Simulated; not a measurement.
# Self-trapping of an added hole in LaBr3 (P6_3/m), part 2 of 2

Question: is an added hole in LaBr3 (P6_3/m) a free carrier or a small polaron? The trial puts it on a pair of Br atoms pulled together. The model is a cell of 48 host atoms; several levels of theory are compared, with their cost.

Plane-wave PAW DFT, PBE0 form with 0.215 exact exchange; relaxation of all atoms of a supercell at fixed charge in a uniform background; PAW set soft_1.

So far. Step 2 (Relaxation with the hole, PBE0 (α = 0.215)): The sizes of the moments in the atoms' spheres add to about 1.0 μB, shared by more than 30 atoms in effect: the carrier has spread out.

In doubt: a hybrid run on one k-point (step 4), which bears on gaps, levels and energies; the hybrid run may have settled on a false gap or state (in some of the runs), so the values of those runs are not to be relied on.

## Step 4: States in the gap, PBE0 (α = 0.215)

Level of this step: plane-wave PAW DFT, PBE0 form with 0.215 exact exchange; single point of a supercell at fixed charge in a uniform background; PAW set soft_1.

A single point on the relaxed atoms asks for the levels and how far each is spread.

The input, qp1_M1_trap.hyb/input.yaml:

```yaml
crystal:
  checkpoint: "../qp1_M1_trap.hrelax.run"
  host: checkpoint
total_charge: 1
basis:
  ecutwfc: 420
  xc_grid: 2
hamiltonian:
  xc: { preset: pbe0, exx: 0.215 }
  pseudopotentials: { kind: paw, paw: { folder: soft_1 } }
kpoints:
  mp_grid: { grid: [1, 1, 1] }
magnetization:
  spin_polarized: true
  initial_magnetization: 1
  spin_locking: { lock_magnetization: hard }
scf:
  occupations: { method: fixed }
  max_iter: 60
output:
  forces: true
  charged_corrections:
    epsilon: [4.5, 4.5, 4.95]
    static_epsilon: [8.78, 8.78, 11.43]
    defect_position: [0.5, 0.5, 0.25]
  eigenvalues: true
  eigenstates: { localisation: true }
  populations: true
  efg: {}
  write_density: true
  write_potential: true
  volumetric_format: npy
checkpoint:
  read: "../qp1_M1_trap.hrelax.run"
  write: "../qp1_M1_trap.hyb.run"
  compress: false
  write_wavefunctions: true
  write_every: 100000
```

Started as:

```sh
> dft run input.yaml --threads 8 --pin off --max-ram 17899MiB --backend cpu --events-out ev --progress --plain --runs-dir out
```

Numbers of over 12 decimals in the logs are rounded to 6 here.

Log:

```text
[...]
crystal.checkpoint: the structure is that of <dir>, a `relax` run, at its step 10: its result, under {"exchange":"pbe","correlation":"pbe","exx":{"coeff":0.215,"omega":null}} at a charge of 1 e; 48 atoms read, 2 with a starting moment; [...]
La: projections on atomic orbitals take those of the free atom [Kr 4d10] 4f0 5s2 5p6 5d1 6s2, of charge +0.00 (hamiltonian.pseudopotentials.projection_atoms); the dataset's partial waves leave at most 1.9e-5 of an orbital's norm unspanned inside its sphere
La: output.efg is read without spin–orbit coupling, which moves field gradients at and beside such atoms by some per cent and up to a factor of two; PAW files take it under magnetization.noncollinear and magnetization.spin_orbit
[...]
Crystal: 48 atoms, lattice volume = 1452.338 Å³
Basis set: ecut = 420 eV, 28373 PW (Γ), exchange–correlation on 192×192×120 points (8 copies of the dense FFT grid, shifted against one another)
Bands: 240, of which v1, the nominal top of the filled ones, is band 192 counted from 1 (191 counted from 0)
Symmetry: 1 space group operations
[...]
k-points: 1
[...]
Stability of the state it starts from, as read at its close in the collinear treatment: not read, because the functional holds exact exchange (a hybrid, or Hartree-Fock), whose exchange loop this test does not read (fock_operator); its run was given moments
[...]
Frozen-core exchange: fock
[...]
atom  23  Br V_zz =    +6.021569   η = 0.8679   by run symmetry: allowed
[...]
atom  27  La V_zz =    -5.708181   η = 0.3706   by run symmetry: allowed
[...]
atom  29  La V_zz =    -5.705204   η = 0.3708   by run symmetry: allowed
[...]
atom  44  Br V_zz =    +6.041217   η = 0.8831   by run symmetry: allowed
[...]
atom  47  Br V_zz =    +6.035240   η = 0.8828   by run symmetry: allowed
[...]
F Makov-Payne    = n/a  (the rows are of the electrons' constant alone; dft place-levels tells what screens the charge)
[...]
--- Band table (eV) ---
[...]
--- Löwdin populations: 48 sites ---
  site symbol       q [e]    m [muB]
     0     La     10.2812    -0.0068
     1     La     10.2789    -0.0060
     2     La     10.2803    -0.0072
  [... 1 atom left out ...]
     4     La     10.2801    -0.0072
  [... 2 atoms left out ...]
     7     Br      7.1850     0.0218
  [... 5 atoms left out ...]
    13     Br      7.1849     0.0219
  [... 5 atoms left out ...]
    19     Br      7.1769     0.0455
  [... 2 atoms left out ...]
    22     Br      7.1769     0.0454
  [... 3 atoms left out ...]
    26     La     10.2807    -0.0072
  [... 1 atom left out ...]
    28     La     10.2808    -0.0071
  [... 14 atoms left out ...]
    43     Br      7.1779     0.0444
  [... 2 atoms left out ...]
    46     Br      7.1779     0.0445
  [... 1 atom left out ...]
  spilling = 0.002738 (of n_electrons = 383.000000)
[key lines of the parts left out:]
Magnetization: 1.0000 μB (192.0000 up, 191.0000 down)
Free energy (F): -175394.542867 eV
Fermi energy:    3.913204 (↑ 3.897549, ↓ 3.913204) eV
```

Run time: 4 min. Hardware: 8 threads of Arm Neoverse V1, shared host; peak memory 3.8 GiB.

From eigenstates.tsv, first k-point; energies on the run's zero. The participation number counts the atoms that a state is spread over, of 48; bands count from 0.

```tsv
spin	band	energy (eV)	occupation	participation	largest share on	share
down	185	3.721	1.00	24.6	Br16	0.06
down	186	3.736	1.00	26.0	Br17	0.08
down	187	3.786	1.00	23.4	Br48	0.07
down	188	3.806	1.00	26.0	Br20	0.07
down	189	3.817	1.00	39.1	Br31	0.03
down	190	3.913	1.00	37.0	Br7	0.04
down	191	4.601	0.00	36.2	Br20	0.04
down	192	9.008	0.00	33.6	La3	0.05
down	193	9.421	0.00	24.0	La3	0.07
down	194	9.430	0.00	24.4	La6	0.07
down	195	9.460	0.00	22.9	La3	0.07
up	186	3.668	1.00	24.2	Br36	0.06
up	187	3.681	1.00	23.5	Br9	0.06
up	188	3.682	1.00	23.2	Br7	0.09
up	189	3.805	1.00	39.1	Br31	0.03
up	190	3.880	1.00	37.1	Br21	0.03
up	191	3.897	1.00	36.8	Br7	0.04
up	192	9.005	0.00	33.5	La3	0.05
up	193	9.418	0.00	23.8	La3	0.07
up	194	9.428	0.00	24.3	La26	0.07
up	195	9.457	0.00	23.6	La3	0.07
up	196	9.467	0.00	23.3	La4	0.07
```

Under PBE0 form with 0.215 exact exchange at the zone centre alone, the highest filled state is spin down, spread over 37 of 48 atoms, and the lowest empty one, 0.69 eV above it, is spin down, spread over 36 of 48 atoms.

Valence electrons by atom (Löwdin), nearest atoms first, with the excess over far atoms of the same element, which can also hold differences between inequivalent host sites (the log counts sites from 0):

```tsv
atom	distance from the centre (Å)	electrons	excess
Br20	1.78	7.177	-0.006
Br23	1.78	7.177	-0.006
La5	2.56	10.280	0.000
La3	2.56	10.280	0.000
Br8	3.13	7.185	0.002
Br14	3.13	7.185	0.002
Br44	3.61	7.178	-0.005
Br47	3.62	7.178	-0.005
```

Spin density in the ac plane at fractional y = 0.500, through the centre, with atoms of Br within 0.45 Å of it.

Values in units of 1e-2 e/Å³, 13 rows by 16 columns, each cell a mean:
```
0.0 0.0 0.0 0.0 0.0 0.5 0.2 0.5 0.0 0.0 0.0 0.0 0.0 0.2 0.0 0.0
0.0 0.0 0.0 0.0 0.1 1.4 0.5 1.5 0.1 0.0 0.0 0.2 0.1 0.5 0.1 0.0
0.0 0.0 0.0 0.0 0.0 0.5 0.2 0.5 0.0 0.0 0.0 0.0 0.0 0.2 0.0 0.0
0.0 0.0 0.1 0.0 0.0 0.0 0.0 0.0 0.2 0.1 0.3 0.0 0.0 0.0 0.0 0.0
0.0 0.0 0.5 0.1 0.2 0.0 0.0 0.0 1.0 0.7 1.4 0.3 0.0 0.0 0.0 0.0
0.0 0.0 0.3 0.1 0.1 0.0 0.0 0.0 0.6 0.4 0.8 0.1 0.0 0.0 0.0 0.0
0.0 0.0 0.0 0.0 0.0 0.1 0.0 0.1 0.0 0.0 0.0 0.0 0.0 0.0 0.0 0.0
0.0 0.0 0.0 0.0 0.1 1.2 0.4 1.2 0.1 0.0 0.0 0.1 0.1 0.4 0.1 0.0
0.0 0.0 0.0 0.0 0.1 1.1 0.4 1.2 0.1 0.0 0.0 0.1 0.1 0.4 0.1 0.0
0.0 0.0 0.0 0.0 0.0 0.1 0.0 0.1 0.0 0.0 0.1 0.0 0.0 0.0 0.0 0.0
0.0 0.0 0.3 0.1 0.1 0.0 0.0 0.0 0.6 0.5 0.9 0.2 0.0 0.0 0.0 0.0
0.0 0.0 0.4 0.1 0.2 0.0 0.0 0.0 1.0 0.7 1.4 0.3 0.0 0.0 0.0 0.0
0.0 0.0 0.1 0.0 0.0 0.0 0.0 0.0 0.2 0.1 0.3 0.0 0.0 0.0 0.0 0.0
```
Columns run along a (13.7 Å), rows up along c (8.9 Å). Atoms in or near the plane, at fractional coordinates: Br at (0.40, 0.37), Br at (0.60, 0.13), Br at (0.40, 0.88), Br at (0.60, 0.62).

Electrostatic potential energy in the ac plane at fractional y = 0.500, through the centre, with atoms of Br within 0.45 Å of it. With pseudopotentials it is smooth inside the atoms' cores, unlike the true potential.

Values in eV, 13 rows by 16 columns, each cell a mean:
```
  8   8  10  11  11   0 -25   0   9   9  10   9  -1   4  10  10
  7   6   9  11  11 -14 -46 -14   9   9  10   7 -17  -7  10  10
  9   8  10  10  11   1 -23   1   9   8  10   9   1   4  10  10
 10  10   8   3   9  10   8   9   7 -11   0  10  10  10   9   9
 10  10   1 -20   4  10   9   9  -2 -44 -25  10  11  10   7   6
 10  10   5  -8   7  10   9   9   3 -32 -13  10  11  10   8   7
  9   9  10   9  10   7  -2   7   9   5   8  10   7   8  10  10
  7   6   9  11  11  -9 -43 -10   9   9  10   8 -11  -3  10  10
  7   6   9  11  11  -9 -42  -9   9   9  10   8 -11  -3  10  10
 10   9   9   9  10   8  -1   7   9   5   8  10   8   8  10  10
 10  10   4  -8   7  10   9   9   3 -33 -14  10  11  10   8   7
 10  10   1 -19   5  10   9   9  -1 -44 -24  10  11  10   7   6
 10  10   8   4   9  10   7   9   7 -10   0  10  10  10   9   9
```
Columns run along a (13.7 Å; values clipped at the 3rd and 97th percentile), rows up along c (8.9 Å). Atoms in or near the plane, at fractional coordinates: Br at (0.40, 0.37), Br at (0.60, 0.13), Br at (0.40, 0.88), Br at (0.60, 0.62).

Valence density in the ac plane at fractional y = 0.500, through the centre, with atoms of Br within 0.45 Å of it. It is the smooth field of the valence electrons, not physical close to the nuclei.

Ten even steps from '0' (0.0 e/Å³) to '9' (1.1 e/Å³), each cell a mean:
```
011100000000136875210011100012333100000
122210000000169888410000000014776310000
133310000000278139620000000026997410000
123210000000279569510000000025897310000
112110000000148997310000000013554200000
000000011000013443100122210001221100000
000001233210001111001367741000000001111
000001467631000000002698983100000011221
100002599841000000013870495100000012332
100002589741000000013784794100000012332
000001355420000000001489962000000001111
000000122100012221101234421000111000000
011100000000136775210011100012332100000
122210000000169888410000000014775310000
133310000000278139620000000026997410000
123210000000279569510000000025897310000
111110000000148997310000000013554200000
000000011000013443100122210001121100000
000001233210001111001367741000000001111
000001467631000000002698983100000011221
100002589841000000013871495100000012332
100002589731000000013784694100000012332
000001355420000000001489962000000001111
000000122100012221001234421000111000000
```
Columns run along a (13.7 Å), rows up along c (8.9 Å). Atoms in or near the plane, at fractional coordinates: Br at (0.40, 0.37), Br at (0.60, 0.13), Br at (0.40, 0.88), Br at (0.60, 0.62).

Uncorrected and at zero smearing, the relaxed cell lies 0.17 eV below the carrier in the undistorted cell.

No level is given here: the program refused to align this charged cell with the host.

## Step 5: Relaxing again with PBEsol

The relaxed structure is now handed to a plain semilocal functional and relaxed again, to see what is left without exact exchange or U. The start is the structure of PBE0 (α = 0.215), where the carrier had already spread, so this step is a weak test of trapping.

The input, qp1_M1_trap.semirelax/input.yaml:

```yaml
crystal:
  checkpoint: "../qp1_M1_trap.hrelax.run"
  host: checkpoint
total_charge: 1
basis:
  ecutwfc: 420
  xc_grid: 2
hamiltonian:
  xc: pbesol
  pseudopotentials: { kind: paw, paw: { folder: soft_1 }, xc_functional: pbe }
kpoints:
  mp_grid: { grid: [1, 1, 1] }
magnetization:
  spin_polarized: true
  initial_magnetization: 1
  spin_locking: { lock_magnetization: hard }
scf:
  occupations: { method: fermi_dirac, width: 0.01 }
  max_iter: 60
output:
  forces: true
  charged_corrections:
    epsilon: [4.5, 4.5, 4.95]
    static_epsilon: [8.78, 8.78, 11.43]
    defect_position: [0.5, 0.5, 0.25]
relax:
  f_tol: 0.02
  max_steps: 60
  escape_saddle: false
checkpoint:
  read: "../qp1_M1_trap.hrelax.run"
  write: "../qp1_M1_trap.semirelax.run"
  compress: false
  write_wavefunctions: true
  write_every: 100000
```

Run time: 36 s. Hardware: 8 threads; peak memory 2.4 GiB.

The relaxation took 3 steps and gained 0.04 eV, a gain that holds the host's own adjustment to the other functional too.

From the single point at the end of this step. The sizes of the moments in the atoms' spheres add to about 0.9 μB, shared by more than 30 atoms in effect: the carrier has spread out.

No level is given here: the program refused to align this charged cell with the host.

## Step 6: Atoms held, PBE0 (α = 0.2)

With the atoms held, the share of exact exchange is changed, to see how the carrier and its level follow it. The carrier had already spread in this structure, so this step can't test trapping.

The input, qp1_M1_trap.hyb2/input.yaml:

```yaml
crystal:
  checkpoint: "../qp1_M1_trap.hrelax.run"
  host: checkpoint
total_charge: 1
basis:
  ecutwfc: 420
  xc_grid: 2
hamiltonian:
  xc: { preset: pbe0, exx: 0.2 }
  pseudopotentials: { kind: paw, paw: { folder: soft_1 } }
kpoints:
  mp_grid: { grid: [1, 1, 1] }
magnetization:
  spin_polarized: true
  initial_magnetization: 1
  spin_locking: { lock_magnetization: hard }
scf:
  occupations: { method: fixed }
  max_iter: 60
output:
  forces: true
  charged_corrections:
    epsilon: [4.5, 4.5, 4.95]
    static_epsilon: [8.78, 8.78, 11.43]
    defect_position: [0.5, 0.5, 0.25]
  eigenvalues: true
  eigenstates: { localisation: true }
  populations: true
  efg: {}
  write_density: true
  write_potential: true
  volumetric_format: npy
checkpoint:
  read: "../qp1_M1_trap.hrelax.run"
  write: "../qp1_M1_trap.hyb2.run"
  compress: false
  write_wavefunctions: true
  write_every: 100000
```

It took 4.2 min on 8 threads; peak memory 3.7 GiB; 31 min of CPU time.

The sizes of the moments in the atoms' spheres add to about 1.0 μB, shared by more than 30 atoms in effect: the carrier has spread out.

No level is given here: the program refused to align this charged cell with the host.

## Step 7: All levels of theory side by side

```tsv
level of theory	atoms	atoms that share the moment	localised	time for the trial state
PBE0 (α = 0.215) †	relaxed	more than 30	no	34 min
PBEsol	relaxed	more than 30	no	53 s
PBE0 (α = 0.2) †	held	more than 30	no	4.2 min
```

† Here the hybrid relaxation or its single point carries a warning about the state that it reached (a narrow gap in its semilocal warm-up or between frontier levels), so a lower state with the carrier may exist.

## Step 8: Summary of results

```
carrier localised (PBEsol)                            : no
state found, lowest state in doubt (PBE0 (α = 0.215)) : spread out
```

What this shows: With PBE0 (α = 0.215) the hole did not stay localised from this start: it is shared by more than 30 of the 48 atoms in effect. The hybrid relaxation or its single point carries a warning about the state that it reached (a narrow gap in its semilocal warm-up or between frontier levels), so a lower state with the carrier may exist; the numbers describe the state found. It spreads at every relaxed level of theory in the table. Semilocal functionals favour spread carriers, so their answer alone decides nothing. A relaxation step took 3 min with PBE0 (α = 0.215) and 12 s with PBEsol. The point with the carrier in the undistorted cell ran without the search for lower states. One trial site was relaxed, so another site or form can lie lower. Keep in mind: sampling at the zone centre alone can move energies of charged and open-shell states by tenths of an eV or more in cells of this size; the images are only 8.9 Å apart; spin–orbit coupling, which can matter with heavy atoms, is left out.

[Logs are printed without paths, hosts, clocks, repeated set-up lines and the standing remarks that a program may print on its own settings, such as how far it seeks lower states.]

[Hosts, paths, dates, database ids (printed as entryN), source tags and the programs' standing remarks are cut or masked in the printed files.]

[For some hosts the program warned that the k-mesh of the response run may be too coarse for force constants and the static dielectric constant; such warnings are not shown here.]
